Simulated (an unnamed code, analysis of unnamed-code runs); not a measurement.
# Hf_Al (−1) in a 54-atom cell of AlN (F-43m), part 2 of 2

How does the lattice of AlN (F-43m) respond to Hf_Al at charge −1, and which states lie at the filling edge? The model is a cell of 54 host atoms with 1 Al taken out and 1 Hf put in.

unnamed code; plane-wave PAW DFT, PBE; relaxation and single points of a defect supercell at fixed charge in a uniform background.

So far: Starting point; Relaxing the atoms, PBE.

**3. Single point**

Level of this step: plane-wave PAW DFT, PBE; single point of a charged defect supercell on the structure relaxed with PBE; PAW set soft_1 (unnamed code).

Defect states can disperse in a cell of this size, so the energy is taken again at a 2×2×2 shifted mesh, on the relaxed structure. This run also reports how far each state near the gap is spread, and the spin density at the nuclei.

The sampling is now a 2×2×2 shifted mesh.

Input file qm1_M2.point/input.yaml:

```yaml
crystal:
  checkpoint: "../qm1_M2.relax_smeared.run"
  host: checkpoint
total_charge: -1
basis:
  ecutwfc: 420
  xc_grid: 2
hamiltonian:
  xc: pbe
  pseudopotentials: { kind: paw, paw: { folder: soft_1 } }
kpoints:
  mp_grid: { grid: [2, 2, 2], shift: [0.5, 0.5, 0.5] }
magnetization:
  spin_polarized: true
  initial_magnetization: 2
  spin_locking: { lock_magnetization: hard }
scf:
  occupations: { method: fermi_dirac, width: 0.01 }
  max_iter: 60
output:
  forces: true
  eigenvalues: true
  charged_corrections:
    epsilon: 4.64
    static_epsilon: 8.51
    defect_position: [0.333333, 0.666667, 0.666667]
  eigenstates: { localisation: true }
  populations: true
  efg: {}
  band_densities: [{ bands: [v1, v1] }, { bands: [c1, c1] }]
  write_density: true
  write_potential: true
  volumetric_format: npy
checkpoint:
  read: "../qm1_M2.relax_smeared.run"
  write: "../qm1_M2.point.run"
  compress: false
  write_wavefunctions: false
  write_every: 100000
```

Command:

```sh
$ dft run input.yaml --threads 4 --pin off --max-ram 7536MiB --backend cpu --events-out ev --progress --plain --runs-dir out
```

Numbers of over 12 decimals in the logs are rounded to 6 here.

The log of the run:

```text
[...]
crystal.checkpoint: the structure is that of <dir>, a `relax` run, at its step 12: its result, under pbe at a charge of -1 e; 54 atoms read, 0 with a starting moment; crystal.structure_sha256 for this input is
Hf: output.efg is read without spin–orbit coupling, which moves field gradients at and beside such atoms by some per cent and up to a factor of two; PAW files take it under magnetization.noncollinear and magnetization.spin_orbit
[...]
Crystal: 54 atoms, lattice volume = 575.972 Å³
Basis set: ecut = 420 eV, 11191 PW (Γ), exchange–correlation on 128×128×128 points (8 copies of the dense FFT grid, shifted against one another)
Bands: 175, of which v1, the nominal top of the filled ones, is band 120 counted from 1 (119 counted from 0)
Symmetry: 1 space group operations
[...]
k-points: 4 of 8 (time reversal used)
[...]
Stability of the state it starts from, as read at its close in the collinear treatment: not read negative (Ritz values of 1 − χ₀K, real part plus size of imaginary part, from 0.99 to 2.1, by its mixing steps under no symmetry); [...]
Starting moments: Σ|m| = 2 μB on 54 of 54 sites; this step starts from the density that it was given
[...]
iter 1 solved again at ethr=2.21e-4 eV; its pass at ethr=3.10e-3 eV (dr2=5.30e-1 eV) is discarded
[...]
SCF iter  13: F=-40125.185415 eV  HF=-40125.185415 eV  |F-HF|=1.11e-8  |Δ(HF+E_count)|=   7.93e-9  Δρ=3.69e-7 (↑3.69e-7 ↓3.09e-7)  dr2=8.26e-9  dr2_m=5.58e-11  M=2.000 μB ∫|m|=2.068 μB  ethr=2.63e-11  ⟨swp⟩=6.1  Hψ=6108  notcnv=0
SCF 1 converged in 13 iterations: F = -40125.185415 eV  dr2 = 8.26e-9
[...]
SCF converged after 13 iterations
[...]
Magnetization: 2.0000 μB (121.0000 up, 119.0000 down)
Absolute magnetization: 2.0706 μB (∫|ρ↑−ρ↓|, with the PAW one-centre terms)
[...]
Per-site moments (μB) at R_I (Å): [(0.00352476, 0.777706), (-0.000762592, 0.783390), (0.00274899, 0.783941), [... 51 left out ...]
Free energy (F): -40125.185415 eV
[...]
Internal energy: -40125.182059 eV  (E = F + TS)
E sigma→0 (E₀):  -40125.183737 eV
Entropy (-TS):   -0.003356 eV (-0.062 meV/atom)
Fermi energy:    11.092495 (↑ 11.318798, ↓ 9.006321) eV
[...]
--- Forces (eV/Å), atoms counted from 1 ---
  atom   1  Al    -0.04469519    -0.01557762     0.03542765
  atom   2  N     -0.01778607    -0.02024849     0.01544089
  [... 10 atoms left out ...]
  atom  13  Al     0.04852226    -0.26477258    -0.04328401
  [... 4 atoms left out ...]
  atom  18  N      0.18556761    -0.18129238    -0.21807149
  [... 6 atoms left out ...]
  atom  25  Al    -0.26518663     0.04623833    -0.04131321
  [... 4 atoms left out ...]
  atom  30  N     -0.18215695     0.18301626    -0.21893708
  atom  31  Al     0.03905832     0.03963044     0.26349230
  [... 1 atom left out ...]
  atom  33  Al     0.13787743     0.13260925     0.02283664
  atom  34  N     -0.07243844    -0.06532126     0.12583747
  atom  35  Hf    -0.09060408    -0.08897645     0.05427328
  atom  36  N      0.20036865     0.19624174     0.20065801
  [... 14 atoms left out ...]
  atom  51  Al     0.14709629    -0.04488947    -0.14180601
  [... 3 atoms left out ...]
  max |Σ_I F_I| component: 6.24e-5 eV/Å
--- PAW observables at the nuclei: V_zz in 10²¹ V/m², potentials from the cell's mean, atoms counted from 1 ---
  [... 24 lines on atoms farther from the defect left out ...]
  atom  13  Al V_zz =    +0.657843   η = 0.1198   by run symmetry: allowed
            electrostatic potential = -1231.464050 V   contact ρ = 10126.038963 e/Å³   contact ρ_s (e/Å³): all electrons +0.031913, valence +0.032470
  [... 8 lines on atoms farther from the defect left out ...]
  atom  18  N  V_zz =    -2.326250   η = 0.1284   by run symmetry: allowed
[...]
atom  25  Al V_zz =    +0.659392   η = 0.1135   by run symmetry: allowed
[...]
atom  30  N  V_zz =    -2.329261   η = 0.1276   by run symmetry: allowed
[...]
atom  31  Al V_zz =    +0.653163   η = 0.0691   by run symmetry: allowed
[...]
atom  33  Al V_zz =    -0.859546   η = 0.3828   by run symmetry: allowed
[...]
atom  34  N  V_zz =    -1.974319   η = 0.0304   by run symmetry: allowed
[...]
atom  35  Hf V_zz =    -7.052036   η = 0.2343   by run symmetry: allowed
[...]
atom  36  N  V_zz =    -2.329189   η = 0.1703   by run symmetry: allowed
[...]
atom  51  Al V_zz =    -0.838839   η = 0.3887   by run symmetry: allowed
[...]
--- Charged-cell corrections in eV (Makov–Payne, q = -1.000 e, ε = 4.640 of the electrons, 8.510 with the ions) ---
[...]
E_corr1          = +0.538654  (monopole, q²α_M/2εL)
  F Makov-Payne    = n/a  (the rows are of the electrons' constant alone; dft place-levels tells what screens the charge)
[...]
--- Band table (eV; the first three rows and the last of 8) ---
[...]
[... further k-points left out ...]
--- Löwdin populations: 54 sites ---
  site symbol       q [e]    m [muB]
     0     Al      1.9700     0.0336
     1      N      6.0009     0.0015
  [... 10 atoms left out ...]
    12     Al      2.0306     0.1102
  [... 4 atoms left out ...]
    17      N      5.8960     0.0160
  [... 6 atoms left out ...]
    24     Al      2.0306     0.1101
  [... 4 atoms left out ...]
    29      N      5.8958     0.0159
    30     Al      2.0300     0.1108
  [... 1 atom left out ...]
    32     Al      1.9895     0.0420
    33      N      5.9276     0.0356
    34     Hf     24.9721     0.3493
    35      N      5.8954     0.0157
  [... 14 atoms left out ...]
    50     Al      1.9891     0.0403
  [... 3 atoms left out ...]
  spilling = 0.007400 (of n_electrons = 240.000000)
--- Band densities, each state counted as filled ---
  window                                       electrons  max residual (eV)  cut levels
  bands: [v1, v1]                    1.000000 + 1.000000             3.8e-4           0
  bands: [c1, c1]                    1.000000 + 1.000000             3.7e-4           0
```

Run time: 2.5 min. Hardware: 4 threads of Arm Neoverse N1, shared host; peak memory 2.4 GiB; 9.8 min of CPU time.

The column dr2 measures how far the density is from self-consistency, as an energy; F and HF (Harris–Foulkes) agree once it is small.

Under PBE at a 2×2×2 shifted mesh the largest force component on this structure is 0.27 eV/Å, so it isn't at rest in these settings.

States next to the filling edge at the first k-point, on the run's own zero (eigenstates.tsv). The participation number counts the atoms that a state is spread over, of 54; bands count from 0.

```csv
spin,band,energy (eV),occupation,participation,largest share on,share
down,113,6.824,1.00,27.5,N42,0.08
down,114,6.872,1.00,24.7,N16,0.07
down,115,6.945,1.00,26.0,N32,0.10
down,116,6.992,1.00,22.7,N30,0.09
down,117,7.099,1.00,30.9,N40,0.06
down,118,7.131,1.00,28.1,N32,0.07
down,119,11.456,0.00,33.2,Hf35,0.11
down,120,11.562,0.00,30.0,Hf35,0.13
down,121,11.616,0.00,39.7,Hf35,0.09
down,122,11.672,0.00,50.5,N48,0.03
down,123,12.130,0.00,26.8,Hf35,0.14
up,116,6.976,1.00,23.6,N30,0.08
up,117,7.087,1.00,30.1,N40,0.06
up,118,7.120,1.00,28.1,N32,0.07
up,119,10.684,1.00,16.1,Hf35,0.15
up,120,11.315,0.60,29.4,Hf35,0.13
up,121,11.323,0.40,26.2,Hf35,0.15
up,122,11.487,0.00,49.3,Al11,0.03
up,123,11.810,0.00,37.9,Hf35,0.10
up,124,11.971,0.00,28.6,Hf35,0.13
up,125,11.986,0.00,39.2,Hf35,0.09
up,126,12.167,0.00,13.3,Hf35,0.25
```

Löwdin populations of the atoms near the centre, and their excess over far atoms of the same element, which can also hold differences between inequivalent host sites (the log counts sites from 0):

```csv
atom,distance from the centre (Å),electrons,excess
Hf35,0.07,24.972,-
N34,2.03,5.928,-0.077
N18,2.05,5.896,-0.109
N30,2.06,5.896,-0.109
N36,2.06,5.895,-0.109
Al13,3.08,2.031,0.059
Al25,3.08,2.031,0.059
Al31,3.09,2.030,0.058
```

The largest moments in the atoms' spheres: Hf35 0.09, N14 0.02, N26 0.02, N8 0.02, N34 0.01, Al31 0.01 μB.

Contact couplings A = (2/3) μ0 ge μB gN μN ρs / (2S h), for each element's most abundant magnetic isotope:

```csv
atom,isotope,distance from the centre (Å),contact spin density (e/Å³),A (MHz)
Hf35,177Hf,0.07,1.72,23.1
N8,14N,3.70,0.425,10.2
N26,14N,3.71,0.415,9.9
N14,14N,3.71,0.414,9.9
N54,14N,4.80,0.207,5.0
N24,14N,4.80,0.205,4.9
Al9,27Al,5.38,0.0487,4.2
Al27,27Al,5.38,0.0464,4.0
Al15,27Al,5.38,0.0464,4.0
N32,14N,4.77,0.165,4.0
```

Spin density in the ac plane at fractional y = 0.667, through the centre, with atoms of Al and Hf within 0.45 Å of it.

Values in units of 1e-2 e/Å³, 13 rows by 16 columns, each cell a mean:
```
0.1 2.1 5.0 5.5 4.1 0.9 0.2 0.4 0.4 0.4 0.2 0.0 0.3 0.4 0.4 0.4
0.3 0.6 4.5 8.5 7.9 3.0 0.1 0.5 0.5 0.5 0.3 0.1 0.1 0.3 0.5 0.6
0.4 0.1 0.4 3.9 6.6 3.5 0.2 0.2 0.3 0.3 0.3 0.1 0.0 0.1 0.3 0.4
0.0 0.0 0.2 1.2 2.8 2.7 1.9 0.3 0.1 0.1 0.1 0.0 0.0 0.0 0.1 0.1
0.0 0.5 1.0 1.5 1.7 4.9 2.7 1.4 1.1 0.8 0.2 0.1 0.3 0.4 0.4 0.2
0.1 0.2 0.9 1.6 1.9 3.5 4.1 1.6 1.7 1.3 0.6 0.1 0.3 0.6 0.6 0.5
0.2 0.0 0.2 0.8 1.2 0.8 0.3 0.4 0.9 1.1 0.6 0.1 0.0 0.2 0.5 0.5
0.1 0.0 0.0 0.1 0.4 0.3 0.1 0.2 0.1 0.4 0.3 0.0 0.0 0.0 0.1 0.2
0.0 0.1 0.2 0.2 0.1 0.0 0.1 0.4 0.4 0.3 0.1 0.0 0.1 0.2 0.1 0.1
0.0 0.1 0.3 0.4 0.3 0.1 0.1 0.5 0.7 0.7 0.3 0.1 0.2 0.3 0.3 0.2
0.2 0.1 0.2 0.4 0.4 0.2 0.1 0.2 0.4 0.6 0.4 0.1 0.1 0.2 0.3 0.3
0.2 0.6 0.5 0.2 0.3 0.2 0.1 0.0 0.1 0.3 0.3 0.0 0.0 0.1 0.2 0.3
0.0 0.4 0.5 0.5 0.2 0.1 0.1 0.1 0.1 0.1 0.0 0.0 0.1 0.2 0.1 0.1
```
Columns run along a (9.3 Å), rows up along c (9.3 Å). Atoms in or near the plane, at fractional coordinates: Al at (0.01, 0.00), Al at (0.00, 0.34), Al at (0.00, 0.67), Al at (0.33, 0.00), Al at (0.33, 0.33), Hf at (0.33, 0.68), Al at (0.67, 0.00), Al at (0.67, 0.33), Al at (0.67, 0.67).

Electrostatic potential energy in the ac plane at fractional y = 0.667, through the centre, with atoms of Al and Hf within 0.45 Å of it. With pseudopotentials it is smooth inside the atoms' cores, unlike the true potential.

Ten even steps from '_' (-12 eV) to '@' (17 eV), each cell a mean:
```
%%##::==####==::##%%----**####----####::--**##**----
::::..==**##**==::::::::**####**--::::..--**####**--
++--==++########++==--++**########++====++**######**
##******##**************############**++**##########
**++==++**++--::==++**==++****++++****--::******++**
==++====++--______..======++++::::::====::==++--::::
----++****--________..==****==..==++----++++++::--++
@@==--**##==__________::++##++::**@@##::==****----@@
%%++::++##**--__________==****==::##%%--::**##++::++
--::::++####**--________==**##**==::--::::**####++::
==--==**######**++--::--++**######++==--++**######**
##**++**##########********##########**++**##########
**++----**##**++**##**==**##**++******--::******++++
--++--::++++--::::==++----**++::::--++==::==**--::::
==--==++**++::--==----++++**==..====--==++++**--::++
@@==--**##**::++@@%%::==**##++::**@@##::++##**==--%%
%%**::==####==::**@@==::**####----##%%----**##**::==
::::::==**##**==::--::::++####**--::--::::**####++--
++====**########++==--==**######**++----==**######**
##**++**##########**++**############**++**##########
**++--==****++++****==::++##**++++****==::++##**++++
--++==--++++::::::==++::::++++::..::++==..--**==::::
==::==****++::==++::==++++**==::++++::==++++**--::++
@@++::**##**::**@@%%::++####++::##@@##::++####==::%%
```
Columns run along a (9.3 Å; values clipped at the 3rd and 97th percentile), rows up along c (9.3 Å). Atoms in or near the plane, at fractional coordinates: Al at (0.01, 0.00), Al at (0.00, 0.34), Al at (0.00, 0.67), Al at (0.33, 0.00), Al at (0.33, 0.33), Hf at (0.33, 0.68), Al at (0.67, 0.00), Al at (0.67, 0.33), Al at (0.67, 0.67).

Valence density in the ac plane at fractional y = 0.667, through the centre, with atoms of Al and Hf within 0.45 Å of it. It is the smooth field of the valence electrons, not physical close to the nuclei.

Ten steps, logarithmic in the rise over the least value, from '0' (0 e/Å³) to '9' (42 e/Å³), each cell a mean:
```
00000000000000000000000000
00000000000000000000000000
11100000011100000011100000
11110000011110000012110000
12221111111221000012221000
11221134421222100012221100
01111147873111100001221100
00011137996211100000111100
00000015886310000000000000
00000001354210000000000000
11100000112100000011100000
11210000011110000012110000
12221000012221000012221000
11222100011222100012221100
01122110001222100001221100
00011100000111100000111100
00000000000000000000000000
00000000000000000000000000
11100000011100000011100000
11211000012210000012110000
12221000012221000012221000
01222100012222100012221100
01111100001222100001221100
00011100000111100000111100
```
Columns run along a (9.3 Å), rows up along c (9.3 Å). Atoms in or near the plane, at fractional coordinates: Al at (0.01, 0.00), Al at (0.00, 0.34), Al at (0.00, 0.67), Al at (0.33, 0.00), Al at (0.33, 0.33), Hf at (0.33, 0.68), Al at (0.67, 0.00), Al at (0.67, 0.33), Al at (0.67, 0.67).

From the caveats of place-levels on the PBE run of this state at a 2×2×2 shifted mesh, each cut to its opening words:

- charge −1 (2 μB): it parts from the run at its places by a charge that spreads by about 2.1 Å along one vector (1.3 Å or more is wide), by its potential at epsilon 4.64, taken [...]
- charge −1 (2 μB): its alignment with the host at atomic sites is doubtful: the mean over the far sites moves by +0.0663 eV from their farther parts to their nearer, more than [...]
- charge −1 (2 μB): the host's ions (past the first shell or, of a walk that freed a part, those that it held) aren't shown at rest: they stand up to 0.067 Å off their sites, 1.25 [...]
- charge −1 (2 μB): its moments are held at its close (magnetization.spin_locking), by a field of 0.224 eV a Bohr magneton, and its energy and levels are of the state that this [...]

**4. Results**

| Item | Value |
| --- | --- |
| charge | −1 |
| total moment | 2.00 μB, locked in the input |
| energy over the lowest state of this charge, uncorrected | 0.35 eV |
| energy gained in the first finished relaxation of this state as set up | 2.19 eV, from the randomly displaced start |
| largest displacement from the ideal sites | 0.15 Å |
| neighbours of Hf35 | N 2.04, N 2.04, N 2.04, N 2.10, Al 3.03, Al 3.03, Al 3.03 Å |
| move of Hf35 off its site | 0.07 Å |
| states at the filling edge | filled in part |

In words: At charge −1 the cell relaxes by 2.19 eV from its start (a figure that depends in part on that start) in its first finished relaxation; after the last one (PBE) atoms stand up to 0.15 Å from the ideal sites. place-levels (PBE) holds charge −1 at 0 μB (lowest) and 2 μB (0.35 eV over the lowest), and puts (0/−1) at 3.31 eV (with band filling) above the valence top, with a gap of 3.31 eV. Another run of this charge, with another spin or start, lies 0.35 eV lower under PBE at a 2×2×2 shifted mesh, so this is not the ground state. The energy fell by 2.192 eV from the randomly displaced start; against the sites as typed, N30 ends farthest off, by 0.15 Å, once the mean shift is taken out. Under PBE at a 2×2×2 shifted mesh, some levels at the filling edge are filled in part, under a smearing of 0.01 eV. Under PBE the spin or a carrier reads as spread out; as far as it is, those hyperfine couplings shrink as the cell grows and aren't those of a centre alone. What this leaves open: PBE makes the gap too small and tends to spread out bound carriers; spin–orbit coupling, which can matter with heavy atoms, is left out; force components of up to 0.27 eV/Å remain in a run at the final settings.

[Logs are printed without paths, hosts, clocks, repeated set-up lines and the standing remarks that a program may print on its own settings, such as how far it seeks lower states.]

[Hosts, paths, dates, database ids (printed as entryN), source tags and the programs' standing remarks are cut or masked in the printed files.]

[A defect's name tells the site on which it was built; relaxed atoms can leave that site.]

[For some hosts the program warned that the k-mesh of the response run may be too coarse for force constants and the static dielectric constant; such warnings are not shown here.]
